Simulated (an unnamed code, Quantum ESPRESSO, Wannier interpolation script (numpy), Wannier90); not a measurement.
# GaFe3: cost and accuracy of the Hall conductivities, part 2 of 3

Cheaper and tighter settings are run for GaFe3. Which results move, and what do they cost?

unnamed code; PBE, plane waves, spinors with spin–orbit coupling; Wannier interpolation.

So far. Step 5 (Self-consistent run, the unnamed code): Against the run before, the free energy moves by -793 meV an atom. Step 6 (Overlaps and projections): The run wrote the overlaps, projections and energies for the next step.

### Step 7. Berry-phase sums

Level of this step: Wannier interpolation of PBE plane-wave DFT on spinors with spin-orbit coupling, norm-conserving fully relativistic potentials; rigid bands, intrinsic parts; majority spin along the axis (Wannier interpolation script (numpy)).

The script again builds its own model from the overlaps and sums it.

berry.in

```
seed = w
model = projections
fermi_energy = 17.68167
temperature = 300
threads = 16
electrons = 27
moments = 0.000 -0.000 -0.035  0.000 -0.000 2.383  0.000 0.000 2.098  -0.000 -0.000 2.098
meshes = 28 28 28  64 64 64  96 96 96
reduce_mesh = true
outer_window = 7.17 64.78
frozen_window = 7.17 20.68
subspace_iterations = 15
spread_steps = 150
start = atomic
broadening = 0.05
plane = -0.5 -0.5 -0.0  1 0 0  0 1 0
plane_points = 61
node_window = 0.2
node_mesh = 10
tight_binding_limit = true
bands_file = bands.tsv
path = 0 0 0  0.5 0 0.5  0.625 0.25 0.625  0.375 0.375 0.75  0 0 0  0.5 0.5 0.5
check_window = 1.5
```

Started as:

```
python berry.py berry.in
```

Numbers of over 12 decimals in the logs are rounded to 6 here.

The program printed:

```text
Wannier interpolation of Berry-phase quantities

 bands 176, functions 62, k-points 64 (4 4 4), neighbours 8
 states in the outer window: 118 to 141; frozen: 32 to 38
 subspace: Omega_I = 37.4270 A^2 after 15 iterations; least singular value of the projections 9.71e-02; spread descent 17 steps; share on the trial orbitals 0.9867
 total spread 61.8334 A^2
   n      centre (A)                     spread (A^2)
   1    0.0000    0.0000    0.0000     1.1244
   2    0.0000    0.0000    0.0000     1.1192
   3    0.0000    0.0000    0.0000     1.2361
   4    0.0000    0.0000    0.0000     1.2270
   5    0.0000    0.0000    0.0000     1.2359
   6    0.0000    0.0000    0.0000     1.2268
[...]
sums are averaged over 16 operations of the point group (8 with time reversal)
 Fermi level of the model for 27 electrons at 300 K: 17.6475 eV (-34 meV from the typed one)

 bands on the path within 1.5 eV of the Fermi level: miss against the run's own, r.m.s. 9.0 meV, largest 104 meV (2071 levels)
 model ready after 64 s

 anomalous Hall conductivity at the Fermi level (S/cm)
   mesh            T = 0: yz          zx          xy    |  T: yz          zx          xy       seconds   points summed
   28   28   28          0.0         0.0     -1348.3  |         0.0         0.0     -1127.9      34.9     21952
   64   64   64          0.0         0.0     -1402.4  |         0.0         0.0     -1200.2      35.2     22336
   96   96   96          0.0         0.0     -1457.7  |         0.0         0.0     -1122.6     103.0     68032
 mesh 28 28 28: spin Hall z:xy x:yz y:zx    -417.7      11.9      70.9; orbital    2012.0    2012.6    1912.5; Nernst   0.000   0.000   1.489
 mesh 64 64 64: spin Hall z:xy x:yz y:zx    -415.9      11.2      68.6; orbital    2017.8    2013.5    1917.8; Nernst   0.000   0.000   1.850
 mesh 96 96 96: spin Hall z:xy x:yz y:zx    -415.1       7.2      70.9; orbital    2013.0    2009.7    1912.4; Nernst   0.000   0.000   1.370
 without the off-diagonal position elements, mesh 64 64 64, at T:         0.0         0.0     -1198.0
 largest part removed by the averaging on the shifted mesh 28 28 28 (noise of model and mesh): ahc 37, shc 23, ohc 19

 at the Fermi level, T = 300 K: states below 27.000, density of states 4.549 /eV a cell
 anomalous Nernst conductivity yz zx xy (A/(m K)):     0.000     0.000     1.370
 plasma energies xx yy zz (eV):    4.920    4.920    4.900
 spin moment of the model (muB):    0.000    0.000    6.695
 orbital moment about the atoms (muB):   0.0000   0.0000   0.2411
 spin Hall conductivity ((hbar/e) S/cm); rows current, columns field
   x         0.0        0.0        0.0
             0.0        0.0        7.2
             0.0      -70.9        0.0
   y         0.0        0.0       -7.2
             0.0        0.0        0.0
            70.9        0.0        0.0
   z         0.0     -415.1        0.0
           415.1        0.0        0.0
             0.0        0.0        0.0
 orbital (atom-centred) Hall conductivity ((hbar/e) S/cm); rows current, columns field
   x         0.0        0.0        0.0
             0.0        0.0     2009.7
             0.0    -1912.4        0.0
   y         0.0        0.0    -2009.7
             0.0        0.0        0.0
          1912.4        0.0        0.0
   z         0.0     2013.0        0.0
         -2013.0        0.0        0.0
             0.0        0.0        0.0
[...]
curvature map on 61 x 61 points: largest |Omega| x y z (A^2)      222.8      222.8      188.9

 touching points of neighbouring bands within 0.2 eV: 40 found (45 s; the search isn't exhaustive)
    k (fractional)              lower band  E-EF (eV)  Chern number
  -0.2881  -0.2991   0.4128       26      -0.137 line or unresolved
   0.0113   0.3188   0.3301       26       0.101 line or unresolved
   0.3188   0.0113   0.3301       26       0.101 line or unresolved
  -0.2333  -0.4382   0.0000       27      -0.008 line or unresolved
  -0.4382  -0.2333   0.0000       27      -0.008 line or unresolved
   0.2333   0.2333  -0.2049       27      -0.008 line or unresolved
   0.3019   0.3101  -0.3880       27      -0.118 line or unresolved
  -0.3051   0.4117  -0.2832       26      -0.144 line or unresolved
   0.4117  -0.3051  -0.2832       26      -0.144 line or unresolved
   0.4096   0.0054   0.4150       29       0.007 line or unresolved
   0.0054   0.4096   0.4150       29       0.007 line or unresolved
  -0.0743   0.4044   0.3302       26      -0.089 line or unresolved
   0.4044  -0.0743   0.3302       26      -0.089 line or unresolved
   0.1241   0.4043  -0.4715       26      -0.165 line or unresolved
   0.4043   0.1241  -0.4715       26      -0.165 line or unresolved
   0.4855   0.0513  -0.4632       29      -0.056 line or unresolved
   0.0513   0.4855  -0.4632       29      -0.056 line or unresolved
   0.4124   0.4124   0.0000       29      -0.001 line or unresolved
   0.4352  -0.1622   0.0000       27      -0.043 line or unresolved
  -0.1622   0.4352   0.0000       27      -0.043 line or unresolved
  -0.3007  -0.3007   0.4142       26      -0.137 line or unresolved
  -0.3696   0.1338  -0.4027       28      -0.148 line or unresolved
   0.1338  -0.3696  -0.4027       28      -0.148 line or unresolved
   0.4088  -0.0901   0.3186       29       0.022 line or unresolved
  -0.0901   0.4088   0.3186       29       0.022 line or unresolved
   0.4430   0.3437  -0.0993       29      -0.094 line or unresolved
   0.3437   0.4430  -0.0993       29      -0.094 line or unresolved
  -0.4109   0.0358  -0.3751       29      -0.003 line or unresolved
   0.0358  -0.4109  -0.3751       29      -0.003 line or unresolved
   0.4361   0.0402   0.4307       29      -0.008 line or unresolved
   0.0402   0.4361   0.4307       29      -0.008 line or unresolved
   0.1718   0.4282   0.0000       26      -0.025 line or unresolved
   0.4282   0.1718   0.0000       26      -0.025 line or unresolved
  -0.4382  -0.4382  -0.2049       27      -0.008 line or unresolved
  -0.4352   0.1622   0.0000       27      -0.043 line or unresolved
   0.1622  -0.4352   0.0000       27      -0.043 line or unresolved
   0.2978   0.3145  -0.3877       27      -0.119 line or unresolved
   0.3650   0.0110   0.0000       26       0.114 line or unresolved
   0.0110   0.3650   0.0000       26       0.114 line or unresolved
  -0.1622  -0.1622   0.4025       27      -0.043 line or unresolved

 done after 338 s
```

The job ended after 5.6 min (16 threads of Arm Neoverse N1, shared host; peak memory 1.2 GiB; 58 min of CPU time).

Counting electrons on the dense mesh moves the Fermi energy by -34 meV from the typed one; the mesh and smearing of the self-consistent run and the miss of the model all enter. All sums of the script use the moved value.

The model follows the run's bands within 1.5 eV of the Fermi energy to 9.0 meV r.m.s. and 104 meV at worst, inside the 50 and 400 meV that were set as limits.

On the meshes from coarse to fine the Hall conductivity along the spin axis at 300 K reads -1128, -1200 and -1123 S/cm. The last step changes it by about 7 %.

On the meshes from coarse to fine the spin Hall component z:xy at 300 K reads -418, -416 and -415 (hbar/e) S/cm. The last step changes it by under 1 %, so at the Fermi energy the sum has settled for this model.

### Step 8. Self-consistent run, the unnamed code

The chain is run anew with the cutoff, the self-consistent mesh, the Wannier mesh and the top of the frozen window raised together, so their effects aren't told apart.

Starting order: parallel moments, majority spin along (0.00, 0.00, 1.00).

input.yaml

```yaml
crystal:
  lattice:
    - [0.0, 2.891594, 2.891594]
    - [2.891594, 0.0, 2.891594]
    - [2.891594, 2.891594, 0.0]
  atoms:
    - { symbol: Ga, position: [0.0, 0.0, 0.0] }
    - { symbol: Fe, position: [0.5, 0.5, 0.5], spin: 2.8, spin_axis: [0.0, 0.0, 1.0] }
    - { symbol: Fe, position: [0.75, 0.75, 0.75], spin: 2.8, spin_axis: [0.0, 0.0, 1.0] }
    - { symbol: Fe, position: [0.25, 0.25, 0.25], spin: 2.8, spin_axis: [0.0, 0.0, 1.0] }
kpoints:
  mp_grid: { grid: [8, 8, 8] }
  band_path:
    path:
      - [0.0, 0.0, 0.0]
      - [0.5, 0.0, 0.5]
      - [0.625, 0.25, 0.625]
      - [0.375, 0.375, 0.75]
      - [0.0, 0.0, 0.0]
      - [0.5, 0.5, 0.5]
    npoints: 15
scf:
  occupations: { method: fermi_dirac, width: 0.05 }
  n_extra_bands: 37
  max_iter: 120
hamiltonian:
  xc: pbe
  pseudopotentials: { kind: nc_fr }
magnetization:
  noncollinear: true
  spin_orbit: true
basis:
  ecutwfc: 1220.0
output:
  write_bands: true
  eigenvalues: true
checkpoint:
  write: ck
```

Started as:

```
dft run input.yaml --threads 16 --pin off --max-ram 30720MiB --backend cpu --events-out ev --progress --plain --runs-dir out
```

The program printed:

```text
[...]
Crystal: 4 atoms, lattice volume = 48.355 Å³
Basis set: ecut = 1220 eV, 4645 PW (Γ)
Bands: 98, of which v1, the nominal top of the filled ones, is band 61 counted from 1 (60 counted from 0)
Symmetry: 8 space group operations + 8 with time reversal
[...]
k-points: 59 of 512 (time reversal used)
[...]
k-point 0: bands = [... 57 lower, 16.6765, 16.6768, 18.7604, 18.7871, 18.8149, 19.2933, 19.2944, 19.4436, ... 33 higher]
  k-point 1: bands = [... 57 lower, 16.7448, 16.7558, 18.4693, 18.6194, 18.6368, 19.3011, 19.3075, 19.4113, ... 33 higher]
  k-point 2: bands = [... 57 lower, 16.7601, 16.7656, 18.0109, 18.2691, 18.2744, 19.0514, 19.2268, 19.2404, ... 33 higher]
  k-point 58: bands = [... 57 lower, 16.6469, 16.6736, 16.9684, 16.9698, 17.2927, 17.6045, 17.6416, 18.2544, ... 33 higher]
[key lines of the parts left out:]
SCF converged after 17 iterations
Magnetization: |M| = 6.6177 μB,  M = (-0.0000, -0.0000, +6.6177) μB
Free energy (F): -12311.605135 eV
Fermi energy:    17.669979 eV
```

Run time: 91 s. Hardware: 16 threads; peak memory 5 GiB; 24 min of CPU time.

Read from the output:

- Fermi energy: 17.67 eV
- magnetization: 6.618 μB

The run ends ferromagnetic, in the typed pattern.

Against the run before, the free energy moves by -132 meV an atom.

### Step 9. Wannier functions

The Wannier step is made anew for this run.

Trial orbitals: Ga 4s, Ga 4p, Fe 4s, Fe 4p and Fe 3d (62 spinor functions). The windows are counted from the Fermi energy of the run before: outer to 47.2 eV above it, frozen to 4.0 eV.

input.yaml, the sections that differ from step 8:

```yaml
kpoints:
  mp_grid: { grid: [8, 8, 8] }
checkpoint:
  read: ck
  post_process_only: true
output:
  wannier:
    kmesh: [5, 5, 5]
    projections:
      - { species: Ga, l: s, shell: 4 }
      - { species: Ga, l: p, shell: 4 }
      - { species: Fe, l: s, shell: 4 }
      - { species: Fe, l: p, shell: 4 }
      - { species: Fe, l: d, shell: 3 }
    seedname: w
    disentanglement:
      window: [7.17, 64.9]
      frozen_window: [7.17, 21.67]
      conv_tol: 1.0e-07
      mix: 1.0
    minimise: true
    conv_tol: 1.0e-05
    max_iter: 1500
    write_tb: true
    ahc: { kmesh: [15, 15, 15], sigma_tolerance_s_per_cm: 25.0 }
# crystal, scf, hamiltonian, magnetization, basis: as in step 8
```

The program printed:

```text
[...]
Fe: the file doesn't list 4p, so it is added from the neutral free atom
[...]
Crystal: 4 atoms, lattice volume = 48.355 Å³
Basis set: ecut = 1220 eV, 4645 PW (Γ)
Bands: 98, of which v1, the nominal top of the filled ones, is band 61 counted from 1 (60 counted from 0)
Symmetry: 8 space group operations + 8 with time reversal
[...]
k-points: 59 of 512 (time reversal used)
[...]
k-point 0: bands = [... 57 lower, 16.6765, 16.6768, 18.7604, 18.7871, 18.8149, 19.2933, 19.2944, 19.4436, ... 33 higher]
  k-point 1: bands = [... 57 lower, 16.7448, 16.7558, 18.4693, 18.6194, 18.6368, 19.3011, 19.3075, 19.4113, ... 33 higher]
  k-point 2: bands = [... 57 lower, 16.7601, 16.7656, 18.0109, 18.2691, 18.2744, 19.0514, 19.2268, 19.2404, ... 33 higher]
  k-point 58: bands = [... 57 lower, 16.6469, 16.6736, 16.9684, 16.9698, 17.2927, 17.6045, 17.6416, 18.2544, ... 33 higher]
[...]
[key lines of the parts left out:]
Magnetization: |M| = 6.6177 μB,  M = (+0.0000, -0.0000, +6.6177) μB
Free energy (F): -12311.605135 eV
Fermi energy:    17.669979 eV
```

It took 5.3 min on 16 threads; peak memory 8.5 GiB.

Read from the output:

* gauge-invariant spread: 38.60 Å²
* total spread: 48.20 Å²
* line searches of the spread: 127
* subspace iterations: 265
* mean miss of frozen states between mesh points: 0.005878 eV

The run warns that some states missed the solver's threshold; the test on the path below shows whether that reached the model.

(Part 2 of 3 ends here.)

[Logs and program files are shortened in this print: banners, set-up blocks, solver, clock and traceback lines can be left out without a mark of their own.]

[Logs are printed without paths, hosts, clocks, repeated set-up lines and the standing remarks that a program may print on its own settings, such as how far it seeks lower states.]

[Hosts, paths, dates, database ids (printed as entryN), source tags and the programs' standing remarks are cut or masked in the printed files.]

[Where a cell is said to come from a database of computed structures, the database is the Materials Project.]

[Lattice constants of own cells that a recipe calls measured were typed without a cited source.]

[This study's Quantum ESPRESSO runs used version 7.5.]
